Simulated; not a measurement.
**The substitutional impurity P_S in ZnS (F-43m) at charge −1**

One charge state (−1) of a substitutional impurity in ZnS (F-43m), run in a cell of 54 host atoms with 1 S taken out and 1 P put in.

Main program and level: unnamed code; plane-wave PAW DFT, r2SCAN; relaxation and single points of a defect supercell at fixed charge in a uniform background.

**1. Starting point**

The cell holds 54 atoms: 27 Zn, 26 S and 1 P. Cell: a = 11.435 Å, b = 11.435 Å, c = 11.435 Å, α = 60.0°, β = 60.0°, γ = 60.0°. It derives from ZnS (space group F-43m). Nearest the centre at fractional (0.250, 0.583, 0.583): P10 at 0.00 Å, Zn35 at 2.33 Å, Zn17 at 2.33 Å, Zn29 at 2.33 Å, Zn33 at 2.33 Å, S16 at 3.81 Å, S12 at 3.81 Å, S52 at 3.81 Å. The cell carries charge −1.

The host's dielectric constants go in as inputs: 6.09 for the electrons alone, 9.21 with the ions, computed on the host (DFPT, PBEsol, on the r2SCAN cell), and a cell off the functional's own equilibrium shifts the ionic part.

The cell's shortest repeat is 11.4 Å.

**2. Relaxation, r2SCAN**

Each atom starts 0.05 Å or so off its site in a random direction: a symmetric start keeps its symmetry, and would miss off-centre moves and Jahn–Teller distortions. Forces are taken at one point at (¼, ¼, ¼). The cell holds 1 electron more than the neutral one, with a uniform background that keeps it neutral on the whole.

qm1.relax/input.yaml reads:

```yaml
crystal:
  lattice:
    - [0.0, 8.08548368, 8.08548368]
    - [8.08548368, 0.0, 8.08548368]
    - [8.08548368, 8.08548368, 0.0]
  atoms:
    - { symbol: Zn, position: [0.0, 0.0, 0.0] }
    - { symbol: S, position: [0.25, 0.25, 0.25] }
    - { symbol: Zn, position: [0.0, 0.0, 0.33333333] }
    - { symbol: S, position: [0.25, 0.25, 0.58333333] }
    - { symbol: Zn, position: [0.0, 0.0, 0.66666667] }
    - { symbol: S, position: [0.25, 0.25, 0.91666667] }
    - { symbol: Zn, position: [0.0, 0.33333333, 0.0] }
    - { symbol: S, position: [0.25, 0.58333333, 0.25] }
    - { symbol: Zn, position: [0.0, 0.33333333, 0.33333333] }
    - { symbol: P, position: [0.25, 0.58333333, 0.58333333] }
    - { symbol: Zn, position: [0.0, 0.33333333, 0.66666667] }
    - { symbol: S, position: [0.25, 0.58333333, 0.91666667] }
    - { symbol: Zn, position: [0.0, 0.66666667, 0.0] }
    - { symbol: S, position: [0.25, 0.91666667, 0.25] }
    - { symbol: Zn, position: [0.0, 0.66666667, 0.33333333] }
    - { symbol: S, position: [0.25, 0.91666667, 0.58333333] }
    - { symbol: Zn, position: [0.0, 0.66666667, 0.66666667] }
    - { symbol: S, position: [0.25, 0.91666667, 0.91666667] }
    - { symbol: Zn, position: [0.33333333, 0.0, 0.0] }
    - { symbol: S, position: [0.58333333, 0.25, 0.25] }
    - { symbol: Zn, position: [0.33333333, 0.0, 0.33333333] }
    - { symbol: S, position: [0.58333333, 0.25, 0.58333333] }
    - { symbol: Zn, position: [0.33333333, 0.0, 0.66666667] }
    - { symbol: S, position: [0.58333333, 0.25, 0.91666667] }
    - { symbol: Zn, position: [0.33333333, 0.33333333, 0.0] }
    - { symbol: S, position: [0.58333333, 0.58333333, 0.25] }
    - { symbol: Zn, position: [0.33333333, 0.33333333, 0.33333333] }
    - { symbol: S, position: [0.58333333, 0.58333333, 0.58333333] }
    - { symbol: Zn, position: [0.33333333, 0.33333333, 0.66666667] }
    - { symbol: S, position: [0.58333333, 0.58333333, 0.91666667] }
    - { symbol: Zn, position: [0.33333333, 0.66666667, 0.0] }
    - { symbol: S, position: [0.58333333, 0.91666667, 0.25] }
    - { symbol: Zn, position: [0.33333333, 0.66666667, 0.33333333] }
    - { symbol: S, position: [0.58333333, 0.91666667, 0.58333333] }
    - { symbol: Zn, position: [0.33333333, 0.66666667, 0.66666667] }
    - { symbol: S, position: [0.58333333, 0.91666667, 0.91666667] }
    - { symbol: Zn, position: [0.66666667, 0.0, 0.0] }
    - { symbol: S, position: [0.91666667, 0.25, 0.25] }
    - { symbol: Zn, position: [0.66666667, 0.0, 0.33333333] }
    - { symbol: S, position: [0.91666667, 0.25, 0.58333333] }
    - { symbol: Zn, position: [0.66666667, 0.0, 0.66666667] }
    - { symbol: S, position: [0.91666667, 0.25, 0.91666667] }
    - { symbol: Zn, position: [0.66666667, 0.33333333, 0.0] }
    - { symbol: S, position: [0.91666667, 0.58333333, 0.25] }
    - { symbol: Zn, position: [0.66666667, 0.33333333, 0.33333333] }
    - { symbol: S, position: [0.91666667, 0.58333333, 0.58333333] }
    - { symbol: Zn, position: [0.66666667, 0.33333333, 0.66666667] }
    - { symbol: S, position: [0.91666667, 0.58333333, 0.91666667] }
    - { symbol: Zn, position: [0.66666667, 0.66666667, 0.0] }
    - { symbol: S, position: [0.91666667, 0.91666667, 0.25] }
    - { symbol: Zn, position: [0.66666667, 0.66666667, 0.33333333] }
    - { symbol: S, position: [0.91666667, 0.91666667, 0.58333333] }
    - { symbol: Zn, position: [0.66666667, 0.66666667, 0.66666667] }
    - { symbol: S, position: [0.91666667, 0.91666667, 0.91666667] }
  host:
    repeats: [3, 3, 3]
    atoms:
      - { symbol: Zn, position: [0.0, 0.0, 0.0] }
      - { symbol: S, position: [0.75, 0.75, 0.75] }
total_charge: -1
basis:
  ecutwfc: 500
  xc_grid: 2
hamiltonian:
  xc: r2scan
  pseudopotentials: { kind: paw, paw: { folder: soft_1 } }
kpoints:
  mp_grid: { grid: [1, 1, 1], shift: [0.25, 0.25, 0.25] }
scf:
  occupations: { method: fixed }
  max_iter: 60
output:
  forces: true
  charged_corrections:
    epsilon: 6.09
    static_epsilon: 9.21
    defect_position: [0.25, 0.583333, 0.583333]
relax:
  f_tol: 0.02
  max_steps: 80
  random_displacement: { amplitude: 0.05, seed: 5975 }
checkpoint:
  write: "../qm1.relax.run"
  compress: false
  write_wavefunctions: true
  write_every: 100000
```

On the command line:

```console
dft run input.yaml --threads 4 --pin off --max-ram 15073MiB --backend cpu --events-out ev --progress --plain --runs-dir out
```

Numbers of over 12 decimals in the logs are rounded to 6 here.

The program printed:

```text
[... repeated set-up lines and file paths are left out, and long positions are rounded to six places ...]
Engine: dft, aarch64-unknown-linux-gnu
Pseudopotentials: kind: paw
Pseudopotential: Zn, paw, valence charge 12, recommended cutoff 500 eV (meta_gga), soft_1/Zn.paw
Pseudopotential: S, paw, valence charge 6, recommended cutoff 500 eV (meta_gga), soft_1/S.paw
Pseudopotential: P, paw, valence charge 5, recommended cutoff 500 eV (meta_gga), soft_1/P.paw
Functional definition: r2SCAN
  parameter k0 = 0.174
  parameter k1 = 0.065
  parameter a1 = 4.9479
  exchange = r2scan_x(k0 = k0, k1 = k1, a1 = a1)
  correlation = r2scan_c
Crystal: 54 atoms, lattice volume = 1057.178 Å³
Basis set: ecut = 500 eV, 26813 PW (Γ), exchange–correlation on 180×180×180 points (8 copies of the dense FFT grid, shifted against one another)
Bands: 297, of which v1, the nominal top of the filled ones, is band 243 counted from 1 (242 counted from 0)
Symmetry: 1 space group operations
k-points: 1
Non-local potential: Zn, projectors of the file, l = 0: 2, l = 1: 2, l = 2: 3, l = 3: 1
Non-local potential: S, projectors of the file, l = 0: 2, l = 1: 2, l = 2: 1
Non-local potential: P, projectors of the file, l = 0: 2, l = 1: 2, l = 2: 1
PAW form: soft (Blöchl's): semilocal exchange-correlation on the pseudo side does not see the compensation charge
PAW frozen core: Zn, regenerated for the run's functional (the file was generated under x = pbe(κ = 0.804, μ = 0.219515), c = pbe(β = 0.066725))
PAW frozen core: S, regenerated for the run's functional (the file was generated under x = pbe(κ = 0.804, μ = 0.219515), c = pbe(β = 0.066725))
PAW frozen core: P, regenerated for the run's functional (the file was generated under x = pbe(κ = 0.804, μ = 0.219515), c = pbe(β = 0.066725))
PAW one-centre angular grid: Zn, 590 points (default); XC on 160 Gauss nodes
PAW one-centre angular grid: S, 302 points (default); XC on 160 Gauss nodes
PAW one-centre angular grid: P, 302 points (default); XC on 160 Gauss nodes
Initial density: superposition of atomic densities (chi_scale 0.1, normalization cell, long waves kept (reshape's long-wave potential 0.13 eV rms))
Initial wavefunctions: pseudopotential atomic-orbital guess
Functional: x = r2scan, c = r2scan; τ floored in thin density (d = 2e-4 eV/Å³)
SCF iter   1: F=—  HF=-114146.246240 eV  |F-HF|=—  |Δ(HF+E_count)|=         —  Δρ=4.60e-2  dr2=1.79e1  dr2_τ=4.76e-1  ethr=3.10e-3  ⟨swp⟩=5.0  Hψ=1084  notcnv=0  defer=50
preconditioner: auto → Resta (q_TF=auto, 2.397 Å⁻¹)  ε∞=5.6  [insulator: Δε(μ)=3.241 eV  Ē_g=11.751 eV  n_scr=258 (ndim 8)  ℏωp=25.2 eV  f_vac=0.000  ε∞_Penn≈5.6]
SCF iter   2: F=—  HF=-114144.779899 eV  |F-HF|=—  |Δ(HF+E_count)|=    1.47e0  Δρ=1.95e-2  dr2=4.76e0  dr2_τ=3.46e-2  ethr=3.10e-3  ⟨swp⟩=3.0  Hψ=550  notcnv=0  defer=50
SCF iter   3: F=—  HF=-114144.847194 eV  |F-HF|=—  |Δ(HF+E_count)|=   6.73e-2  Δρ=1.36e-2  dr2=1.29e0  dr2_τ=1.60e-2  ethr=9.80e-4  ⟨swp⟩=3.0  Hψ=473  notcnv=0  defer=52
SCF iter   4: F=—  HF=-114144.514409 eV  |F-HF|=—  |Δ(HF+E_count)|=   3.33e-1  Δρ=3.45e-3  dr2=1.10e-1  dr2_τ=1.25e-3  ethr=2.66e-4  ⟨swp⟩=3.0  Hψ=558  notcnv=0  defer=52
SCF iter   5: F=—  HF=-114144.528217 eV  |F-HF|=—  |Δ(HF+E_count)|=   1.38e-2  Δρ=5.92e-4  dr2=6.29e-3  dr2_τ=2.52e-4  ethr=2.27e-5  ⟨swp⟩=3.0  Hψ=472  notcnv=0  defer=52
SCF iter   6: F=—  HF=-114144.529964 eV  |F-HF|=—  |Δ(HF+E_count)|=   1.75e-3  Δρ=4.76e-4  dr2=1.60e-3  dr2_τ=1.71e-5  ethr=1.29e-6  ⟨swp⟩=3.0  Hψ=532  notcnv=0  defer=52
SCF iter   7: F=—  HF=-114144.529560 eV  |F-HF|=—  |Δ(HF+E_count)|=   4.04e-4  Δρ=2.36e-4  dr2=4.16e-4  dr2_τ=4.99e-6  ethr=3.29e-7  ⟨swp⟩=2.0  Hψ=469  notcnv=0  defer=52
SCF iter   8: F=—  HF=-114144.529588 eV  |F-HF|=—  |Δ(HF+E_count)|=   2.75e-5  Δρ=6.95e-5  dr2=6.34e-5  dr2_τ=2.15e-6  ethr=8.55e-8  ⟨swp⟩=2.0  Hψ=469  notcnv=0  defer=52
SCF iter   9: F=-114144.529591 eV  HF=-114144.529593 eV  |F-HF|=1.65e-6  |Δ(HF+E_count)|=   5.23e-6  Δρ=1.95e-5  dr2=4.41e-6  dr2_τ=4.64e-8  ethr=2.06e-9  ⟨swp⟩=4.0  Hψ=1264  notcnv=0
SCF 1 converged in 9 iterations: F = -114144.529591 eV  dr2 = 4.41e-6
  greatest PAW one-centre occupation: 0.984 electrons in one spin orbital (limit 2), on the Zn atom at site 6 (counted from 0), in its partial waves of l = 2
relax step   1: F+E_penalty+E_count = -114144.52959116 eV  Δ(F+E_penalty+E_count) = +0.000e0 eV  max|allowed force component| = 8.511e-1 eV/Å  Δτ_max = 0.0000 Å  (9 SCF iters, dr2 threshold 1.00e-5 eV, accepted)
[... the SCF cycles and remarks between the steps are left out from here to the last step ...]
relax step   2: F+E_penalty+E_count = -114145.03082167 eV  Δ(F+E_penalty+E_count) = -5.012e-1 eV  max|allowed force component| = 4.148e-1 eV/Å  Δτ_max = 0.0608 Å  (6 SCF iters, dr2 threshold 4.53e-5 eV, accepted)
relax step   3: F+E_penalty+E_count = -114145.19832903 eV  Δ(F+E_penalty+E_count) = -1.675e-1 eV  max|allowed force component| = 3.660e-2 eV/Å  Δτ_max = 0.0485 Å  (6 SCF iters, dr2 threshold 1.08e-5 eV, accepted)
SCF iter   1: F=—  HF=-114145.196226 eV  |F-HF|=—  |Δ(HF+E_count)|=         —  Δρ=3.44e-4  dr2=7.49e-4  dr2_τ=3.57e-3  ethr=2.64e-6  ⟨swp⟩=5.0  Hψ=732  notcnv=0  defer=52
SCF iter   2: F=—  HF=-114145.199390 eV  |F-HF|=—  |Δ(HF+E_count)|=   3.16e-3  Δρ=1.81e-4  dr2=1.60e-4  dr2_τ=5.17e-6  ethr=1.54e-7  ⟨swp⟩=2.0  Hψ=569  notcnv=0  defer=52
SCF iter   3: F=—  HF=-114145.199445 eV  |F-HF|=—  |Δ(HF+E_count)|=   5.49e-5  Δρ=6.45e-5  dr2=2.77e-5  dr2_τ=7.78e-7  ethr=3.28e-8  ⟨swp⟩=3.0  Hψ=575  notcnv=0  defer=52
SCF iter   4: F=—  HF=-114145.200077 eV  |F-HF|=—  |Δ(HF+E_count)|=   6.32e-4  Δρ=3.70e-5  dr2=8.32e-6  dr2_τ=8.68e-8  ethr=5.71e-9  ⟨swp⟩=2.0  Hψ=469  notcnv=0  defer=52
SCF iter   5: F=—  HF=-114145.200073 eV  |F-HF|=—  |Δ(HF+E_count)|=   3.42e-6  Δρ=8.35e-6  dr2=1.04e-6  dr2_τ=1.24e-8  ethr=1.71e-9  ⟨swp⟩=2.0  Hψ=469  notcnv=0  defer=52
SCF iter   6: F=-114145.200074 eV  HF=-114145.200074 eV  |F-HF|=3.78e-9  |Δ(HF+E_count)|=   2.75e-7  Δρ=1.73e-6  dr2=3.50e-8  dr2_τ=9.40e-10  ethr=2.06e-11  ⟨swp⟩=4.0  Hψ=1373  notcnv=0
SCF 4 converged in 6 iterations: F = -114145.200074 eV  dr2 = 3.50e-8
relax step   4: F+E_penalty+E_count = -114145.20007351 eV  Δ(F+E_penalty+E_count) = -1.744e-3 eV  max|allowed force component| = 1.140e-2 eV/Å  Δτ_max = 0.0054 Å  (6 SCF iters, accepted)
NSCF: frozen V_eff on 1 k-points
the band table was solved once a step of the walk had ended and its energy, with any forces and stress, was formed, with the checks that follow a solve (1291 applications of the Hamiltonian). They found nothing against the state; [...]
iter 1 solved again at ethr=7.23e-12 eV; its pass at ethr=3.10e-3 eV (dr2=3.51e-8 eV) is discarded
SCF iter   1: F=—  HF=-114145.200074 eV  |F-HF|=—  |Δ(HF+E_count)|=         —  Δρ=1.73e-6  dr2=3.50e-8  dr2_τ=9.37e-10  ethr=7.23e-12  ⟨swp⟩=1.0  Hψ=826  notcnv=0
SCF iter   2: F=-114145.200074 eV  HF=-114145.200074 eV  |F-HF|=2.37e-9  |Δ(HF+E_count)|=   7.96e-9  Δρ=9.77e-7  dr2=1.51e-8  dr2_τ=1.46e-10  ethr=7.21e-12  ⟨swp⟩=3.0  Hψ=761  notcnv=0
SCF 5 converged in 2 iterations: F = -114145.200074 eV  dr2 = 1.51e-8
NSCF: frozen V_eff on 1 k-points
the band table was solved once a step of the walk had ended and its energy, with any forces and stress, was formed, with the checks that follow a solve (911 applications of the Hamiltonian). They found nothing against the state; [...]
SCF converged after 2 iterations
Free energy (F): -114145.200074 eV
Harris-Foulkes:  -114145.200074 eV  (|F-HF|=2.37e-9)
Internal energy: -114145.200074 eV  (E = F + TS)
E sigma→0 (E₀):  -114145.200074 eV
Fermi energy:    6.030638 eV
--- Per-component energies (eV) ---
  E_band       = -23.238664
  E_kinetic    = 6789.108994
  E_local      = -61265.774811  (includes V_loc(G=0)·N_el)
  E_nonlocal   = 23241.698474
  E_hartree    = 23434.868070
  E_xc         = -4153.220940
  E_vxc        = -3786.654330  (∫ρ·V_xc dr)
  E_paw        = -68352.100278  (= ΣΔE_a)
  E_vpaw       = -12054.942979  (= ΣTr[D̂ρ^β])
  E_aug_tail   = 0.001855  (compensation charges beyond the density's cutoff)
  E_vtau       = 183.587257  (kinetic-family band-sum trace: ∫τ·v_τ [+ j·A + Jᵃ·Aᵃ] dr)
  E_ewald      = -33831.906004
  E_core_change = -7.875432  (= ΣΔE_core)
  E_smearing   = -0.000000  (= −TS)
  E_closure    = -0.000000  (closes the sum)
  E_deformation_potential = -11.926701  (in the stress; not in F)
  Σ components = -114145.200074   (vs F -114145.200074, Δ=0.00e0)
--- Forces (eV/Å), atoms counted from 1 ---
  atom   1  Zn    -0.00170055    -0.00247169    -0.00562614
  atom   2  S     -0.00138563     0.00571977     0.00314504
  [... 7 atoms left out ...]
  atom  10  P      0.00557213     0.00703128     0.00575292
  [... 1 atom left out ...]
  atom  12  S     -0.00231629     0.00281413    -0.00043312
  [... 3 atoms left out ...]
  atom  16  S     -0.00013203     0.00727878     0.00387182
  atom  17  Zn    -0.00070072    -0.00344371    -0.00545655
  [... 10 atoms left out ...]
  atom  28  S     -0.00160486     0.00397004     0.00183589
  atom  29  Zn    -0.00907945    -0.00229000    -0.00484367
  [... 3 atoms left out ...]
  atom  33  Zn    -0.00082393    -0.00940583    -0.00395558
  [... 1 atom left out ...]
  atom  35  Zn     0.00500521     0.00077167    -0.00349707
  [... 12 atoms left out ...]
  atom  48  S      0.00432653     0.00479714     0.00375973
  [... 3 atoms left out ...]
  atom  52  S      0.00575513     0.00214803    -0.00023057
  [... 2 atoms left out ...]
  max |Σ_I F_I| component: 7.78e-4 eV/Å
--- Charged-cell corrections in eV (Makov–Payne, q = -1.000 e, ε = 9.210) ---
  F (periodic)     = -114145.200074  (uncorrected; the corrections below are reported, never added to it)
  E_corr1          = +0.221642  (monopole, q²α_M/2εL)
  F Makov-Payne    = -114144.978431  (F + E_corr1; no measured alignment; for a localised charge, not one spread in a band: unchecked)
  no potential alignment in this run, which stands beside a crystal: run the host's input off dft write-host-input, and read the two finished runs by dft place-levels (neither reads a slab, a wire or a sheet, whose cell leaves a vacuum)
--- Band table (eV) ---
  k-point 0: bands = ["-8.0686", "-7.6845", "-7.4910", "-7.4888", [... 289 left out ...] "12.7409", "12.8801", "12.8805", "12.9480"]
--- Relaxed structure (4 steps of the walk, 4 accepted, 0 SCFs on fresh bases) ---
  F+E_penalty+E_count = -114145.20007351 eV   max|allowed force component| = 1.140e-2 eV/Å
  atoms:
    - { symbol: Zn, position: [-0.000128, 0.000164, -0.000520] }
    - { symbol: S, position: [0.250170, 0.250560, 0.250055] }
    [... 7 atoms left out ...]
    - { symbol: P, position: [0.249247, 0.583376, 0.582724] }
    [... 1 atom left out ...]
    - { symbol: S, position: [0.250108, 0.584217, 0.916986] }
    [... 3 atoms left out ...]
    - { symbol: S, position: [0.250077, 0.917738, 0.583625] }
    - { symbol: Zn, position: [0.007538, 0.664385, 0.663587] }
    [... 10 atoms left out ...]
    - { symbol: S, position: [0.583705, 0.584223, 0.583453] }
    - { symbol: Zn, position: [0.330059, 0.341670, 0.663809] }
    [... 3 atoms left out ...]
    - { symbol: Zn, position: [0.330384, 0.664143, 0.341008] }
    [... 1 atom left out ...]
    - { symbol: Zn, position: [0.329929, 0.663851, 0.662974] }
    [... 12 atoms left out ...]
    - { symbol: S, position: [0.914581, 0.584189, 0.917655] }
    [... 3 atoms left out ...]
    - { symbol: S, position: [0.914587, 0.918386, 0.583553] }
    [... 2 atoms left out ...]
```

The job ended after 2.4 min (4 threads of Arm Neoverse V1, shared host; peak memory 2.9 GiB).

Relaxation path:

| step | energy less that of the first step (eV) | largest force component (eV/Å) |
| --- | --- | --- |
| 1 | 0.0000 | 0.8511 |
| 2 | -0.5012 | 0.4148 |
| 3 | -0.6687 | 0.0366 |
| 4 | -0.6705 | 0.0114 |

The atoms that moved most (Å, from the sites as typed, ahead of the random displacement, the mean shift of all atoms taken out):

| atom | dx | dy | dz | length |
| --- | --- | --- | --- | --- |
| Zn35 | -0.054 | -0.053 | -0.050 | 0.090 |
| Zn29 | 0.043 | -0.045 | 0.041 | 0.075 |
| Zn17 | -0.044 | 0.041 | 0.043 | 0.074 |
| Zn33 | 0.041 | 0.043 | -0.044 | 0.074 |
| Zn25 | 0.003 | -0.021 | -0.007 | 0.022 |
| Zn11 | -0.003 | -0.003 | 0.021 | 0.021 |
| Zn21 | 0.002 | -0.005 | -0.020 | 0.021 |
| Zn13 | -0.020 | 0.002 | -0.005 | 0.021 |

The largest force component ends at 0.0114 eV/Å, within the tolerance of 0.02 eV/Å. The energy fell by 0.67 eV, counted from the randomly displaced start.

Neighbours of P10 at the end:

| atom | distance (Å) |
| --- | --- |
| Zn35 | 2.254 |
| Zn29 | 2.257 |
| Zn17 | 2.257 |
| Zn33 | 2.257 |
| S8 | 3.813 |
| S46 | 3.813 |
| S4 | 3.814 |
| S14 | 3.827 |
| S22 | 3.828 |
| S48 | 3.828 |
| S52 | 3.829 |
| S26 | 3.829 |
| S6 | 3.830 |
| S12 | 3.832 |
| S16 | 3.833 |
| S28 | 3.833 |

[end of part 1 of 2]

[Logs are printed without paths, hosts, clocks, repeated set-up lines and the standing remarks that a program may print on its own settings, such as how far it seeks lower states.]

[Hosts, paths, dates, database ids (printed as entryN), source tags and the programs' standing remarks are cut or masked in the printed files.]

[A defect's name tells the site on which it was built; relaxed atoms can leave that site.]

[For some hosts the program warned that the k-mesh of the response run may be too coarse for force constants and the static dielectric constant; such warnings are not shown here.]
